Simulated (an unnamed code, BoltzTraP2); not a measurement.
# Carriers in Cs2Se, part 3 of 3

How do electrons and holes move in Cs2Se? Find the band edges, their curvature and the transport coefficients against doping.

unnamed code; DFT LDA, scalar-relativistic, plane waves, PAW.

So far, gap on the ground-state mesh (eV): step 2 (a first look on a coarse mesh) 1.04; step 3 (relaxing cell and atoms, smearing width 0.02 eV) 1.63; step 7 (k-mesh 6×6×6, smearing width 0.01 eV, other band count) 1.63.

### Step 9. BoltzTraP2

BoltzTraP2 reads the same dense bands, as an independent check.

This step: DFT LDA, scalar-relativistic, plane waves, PAW; rigid bands, constant relaxation time (BoltzTraP2 26.3.1).

Launch:

```console
btp2 -vv -n 2 interpolate -m 5 -e -0.1 -E 0.1 boltztrap.boltztrap
btp2 -vv -n 2 integrate interpolation.bt2 300:1000:300
```

Numbers of over 12 decimals in the logs are rounded to 6 here.

Log:

```text
[... loader messages cut ...]
INFO    │ successfully loaded a VASP calculation
INFO    │ Fermi energy: 0.214873
INFO    │ Number of independent second-order linear response tensors: 2
INFO    │ Nvalence (before BANDANA) = 34.0
INFO    │ BANDANA output
INFO    │ 14 0.144616 0.170973 True
INFO    │ 15 0.158092 0.174756 True
INFO    │ 16 0.158092 0.184845 True
INFO    │ 17 0.244898 0.341078 True
INFO    │ 18 0.282555 0.344269 True
INFO    │ 19 0.293883 0.356775 True
INFO    │ Nvalence (after BANDANA chops off low and high lying bands) = 6.0
INFO    │ there are 193 irreducible k points in the input
INFO    │ 965 irreducible k points have been requested
INFO    │ 12 unique rotations
INFO    │ 11580 total k points in the sphere
INFO    │ 1063 irreducible k points have been generated
INFO    │ the interpolation took 0.122 s
INFO    │ about to save the results to <dir>
INFO    │ saving the results took 0.0402 s
INFO    │ successfully loaded a BT2 calculation
INFO    │ Fermi energy: 0.214873
INFO    │ sucessfully loaded interpolation.bt2
INFO    │ rebuilding the bands took 0.178 s
INFO    │ computing the DOS took 0.0852 s
INFO    │ smoothing the DOS took 0.000651 s
INFO    │ Temperatures: [300. 600. 900.]
INFO    │ Fermi level from DFT: 0.214873
INFO    │ Refined Fermi level: 0.214954
INFO    │ Intrinsic chemical potential for each T: [0.21495399 0.21495399 0.21495399]
INFO    │ Chemical potentials: [0.17102661 0.1715015  0.17197639 0.17245128 0.17292617 0.17340106
INFO    │  ...
INFO    │ computing the FD moments took 0.0934 s
INFO    │ trace output file: interpolation.trace
INFO    │ conductivity/seebeck output file: interpolation.condtens
INFO    │ Hall coefficient output file: interpolation.halltens
INFO    │ JSON output file: interpolation.btj
```

It took 4.3 s on 2 threads of Arm Neoverse V1, shared host; peak memory 0.57 GiB.

Resolved: 1.6 or more steps of the interpolation mesh to the thermal or Fermi wavevector, and some 400 points in the thermal shell; interpolated between the rows of .condtens and .halltens to the stated doping; y agrees with x. Transport, by row:

| T (K) | doping (cm^-3, + holes) | mu - E_VBM (eV) | S x (uV/K) | S z (uV/K) | sigma/tau x (1/(Ω m s)) | sigma/tau z (1/(Ω m s)) | kappa_e/tau x (W/(m K s)) | kappa_e/tau z (W/(m K s)) | R_H xyz, B along z (cm³/C) | resolved by the mesh |
| --- | --- | --- | --- | --- | --- | --- | --- | --- | --- | --- |
| 300 | -1.00e21 | 2.181 | -21.1 | -48.8 | 4.96e19 | 6.35e19 | 3.87e14 | 4.33e14 | -0.00779 | no |
| 300 | -3.00e20 | 2.039 | -59.8 | -58.4 | 1.93e19 | 2.13e19 | 1.82e14 | 1.67e14 | -0.0238 | no |
| 300 | -1.00e20 | 1.889 | -55.2 | -37 | 7.98e18 | 8.36e18 | 6.33e13 | 5.33e13 | -0.0636 | no |
| 300 | -3.00e19 | 1.755 | -71.5 | -75.3 | 2.78e18 | 2.48e18 | 1.88e13 | 1.67e13 | -0.21 | no |
| 300 | -1.00e19 | 1.688 | -139.2 | -157.9 | 1.03e18 | 8.22e17 | 6.58e12 | 5.10e12 | -0.65 | no |
| 300 | -1.00e18 | 1.606 | -308.4 | -321 | 1.17e17 | 8.40e16 | 6.15e11 | 5.54e11 | -6.23 | no |
| 300 | 1.00e18 | 0.1426 | 686.4 | 670.6 | 9.58e15 | 2.49e16 | 4.29e10 | 9.47e10 | -2.08 | yes |
| 300 | 1.00e19 | 0.0828 | 488.1 | 472.2 | 9.58e16 | 2.49e17 | 4.32e11 | 9.49e11 | -0.21 | yes |
| 300 | 3.00e19 | 0.0537 | 393.6 | 377.7 | 2.88e17 | 7.45e17 | 1.30e12 | 2.85e12 | -0.0711 | yes |
| 300 | 1.00e20 | 0.02 | 290.4 | 274.3 | 9.60e17 | 2.46e18 | 4.39e12 | 9.55e12 | -0.0224 | yes |
| 300 | 3.00e20 | -0.0154 | 196.9 | 180.7 | 2.88e18 | 7.16e18 | 1.37e13 | 2.90e13 | -0.00832 | yes |
| 300 | 1.00e21 | -0.0726 | 99.2 | 80.4 | 9.20e18 | 2.08e19 | 5.17e13 | 9.73e13 | -0.00327 | yes |
| 600 | -1.00e21 | 2.17 | -61.3 | -83.6 | 4.97e19 | 6.17e19 | 6.69e14 | 8.44e14 | -0.0075 | yes |
| 600 | -3.00e20 | 2.009 | -95.7 | -113.8 | 2.00e19 | 2.04e19 | 3.18e14 | 3.51e14 | -0.0229 | no |
| 600 | -1.00e20 | 1.867 | -108.9 | -112.5 | 7.94e18 | 7.61e18 | 1.30e14 | 1.34e14 | -0.0641 | no |
| 600 | -3.00e19 | 1.733 | -154.6 | -164.8 | 2.63e18 | 2.39e18 | 3.84e13 | 3.58e13 | -0.214 | no |
| 600 | -1.00e19 | 1.649 | -227.1 | -241.9 | 9.40e17 | 8.09e17 | 1.25e13 | 1.11e13 | -0.645 | no |
| 600 | -1.00e18 | 1.516 | -413.5 | -430.6 | 9.84e16 | 8.15e16 | 1.24e12 | 1.09e12 | -6.45 | no |
| 600 | 1.00e18 | 0.3383 | 762.7 | 722.8 | 8.73e15 | 1.86e16 | 9.25e10 | 1.02e11 | -3.12 | yes |
| 600 | 1.00e19 | 0.219 | 564.4 | 524.4 | 8.73e16 | 1.86e17 | 9.30e11 | 1.02e12 | -0.313 | yes |
| 600 | 3.00e19 | 0.1617 | 469.9 | 429.7 | 2.62e17 | 5.56e17 | 2.80e12 | 3.06e12 | -0.105 | yes |
| 600 | 1.00e20 | 0.0976 | 366.8 | 325.8 | 8.69e17 | 1.83e18 | 9.40e12 | 1.02e13 | -0.0319 | yes |
| 600 | 3.00e20 | 0.0354 | 274.1 | 230.8 | 2.58e18 | 5.29e18 | 2.88e13 | 3.04e13 | -0.011 | yes |
| 600 | 1.00e21 | -0.0453 | 179.2 | 126.9 | 8.21e18 | 1.53e19 | 1.02e14 | 9.89e13 | -0.00365 | yes |
| 900 | -1.00e21 | 2.149 | -85.6 | -114.6 | 4.69e19 | 6.01e19 | 8.13e14 | 1.20e15 | -0.00754 | yes |
| 900 | -3.00e20 | 1.969 | -131.9 | -158.8 | 1.85e19 | 1.98e19 | 3.99e14 | 5.05e14 | -0.0237 | yes |
| 900 | -1.00e20 | 1.823 | -167.3 | -186.9 | 7.28e18 | 7.21e18 | 1.77e14 | 2.08e14 | -0.0675 | no |
| 900 | -3.00e19 | 1.685 | -229.4 | -248.3 | 2.41e18 | 2.27e18 | 5.78e13 | 6.31e13 | -0.222 | yes |
| 900 | -1.00e19 | 1.583 | -308.1 | -328.1 | 8.41e17 | 7.70e17 | 1.96e13 | 2.07e13 | -0.664 | yes |
| 900 | -1.00e18 | 1.395 | -498.4 | -519.3 | 8.62e16 | 7.76e16 | 1.96e12 | 2.05e12 | -6.64 | yes |
| 900 | 1.00e18 | 0.5592 | 822.4 | 760.5 | 7.68e15 | 1.28e16 | 1.24e11 | 1.03e11 | -3.25 | yes |
| 900 | 1.00e19 | 0.3805 | 624.5 | 562.3 | 7.68e16 | 1.28e17 | 1.17e12 | 9.75e11 | -0.324 | yes |
| 900 | 3.00e19 | 0.2949 | 530 | 467.7 | 2.30e17 | 3.83e17 | 3.52e12 | 2.92e12 | -0.108 | yes |
| 900 | 1.00e20 | 0.2002 | 426.9 | 364 | 7.64e17 | 1.26e18 | 1.17e13 | 9.73e12 | -0.0325 | yes |
| 900 | 3.00e20 | 0.1112 | 334.1 | 269.6 | 2.27e18 | 3.65e18 | 3.51e13 | 2.90e13 | -0.0109 | yes |
| 900 | 1.00e21 | 0.0052 | 237 | 167.2 | 7.31e18 | 1.07e19 | 1.15e14 | 9.50e13 | -0.0033 | yes |

Where its mesh resolves the carriers it lies within 3 µV/K of the own sums, in the mean over directions.

### Step 10. Outcome

```yaml
gap: 1.634 eV, indirect
valence_band_maximum: K
conduction_band_minimum: Γ
electron_masses_m: 0.25, 0.25, 0.315
hole_masses_m: 0.811, 3.59, 3.59
hole_valleys: 2
seebeck_coefficient_at_300_k_n_type_1e19_cm_minus3_x_y_z: -137, -137, -152 µV/K
seebeck_coefficient_at_300_k_p_type_1e19_cm_minus3_x_y_z: 488, 488, 470 µV/K
```

In words: Cs2Se has an indirect gap of 1.63 eV at this level, from K to Γ, with conductivity masses of 0.27 mₑ (from the curvature) for electrons and 1.7 mₑ for holes. At 1e20 cm⁻³ and 300 K the power factor over τ is larger for holes, by a factor of 6.2; equal relaxation times are assumed, which favours heavy bands. BoltzTraP2 and the finer own interpolation differ by 0 µV/K in the median over 24 shared points, 3 at most. Between 1e17 and 1e18 cm⁻³ the Seebeck coefficient of holes falls by 198 µV/K, the (k/e) ln 10 = 198 µV/K a decade of a non-degenerate gas. At 300 K and 1e18 cm⁻³ the holes give a Lorenz number of 1.37e-8 V²/K², against 1.86e-8 for one parabolic band: bands that are flat along one direction or narrow against kT pull it down (1.49e-8 in two dimensions). Semilocal functionals usually give gaps that are too small, and light masses that are too light along with them. Spin–orbit coupling is left out, which can shift and split bands of the heavier elements. If the crystal is layered, the relaxed spacing and all that follows from it lack the dispersion forces that bind the layers.

[Launcher and loader lines and one remark on files are left out of these logs.]

[Logs are printed without paths, hosts, clocks, repeated set-up lines and the standing remarks that a program may print on its own settings, such as how far it seeks lower states.]

[Hosts, paths, dates, database ids (printed as entryN), source tags and the programs' standing remarks are cut or masked in the printed files.]
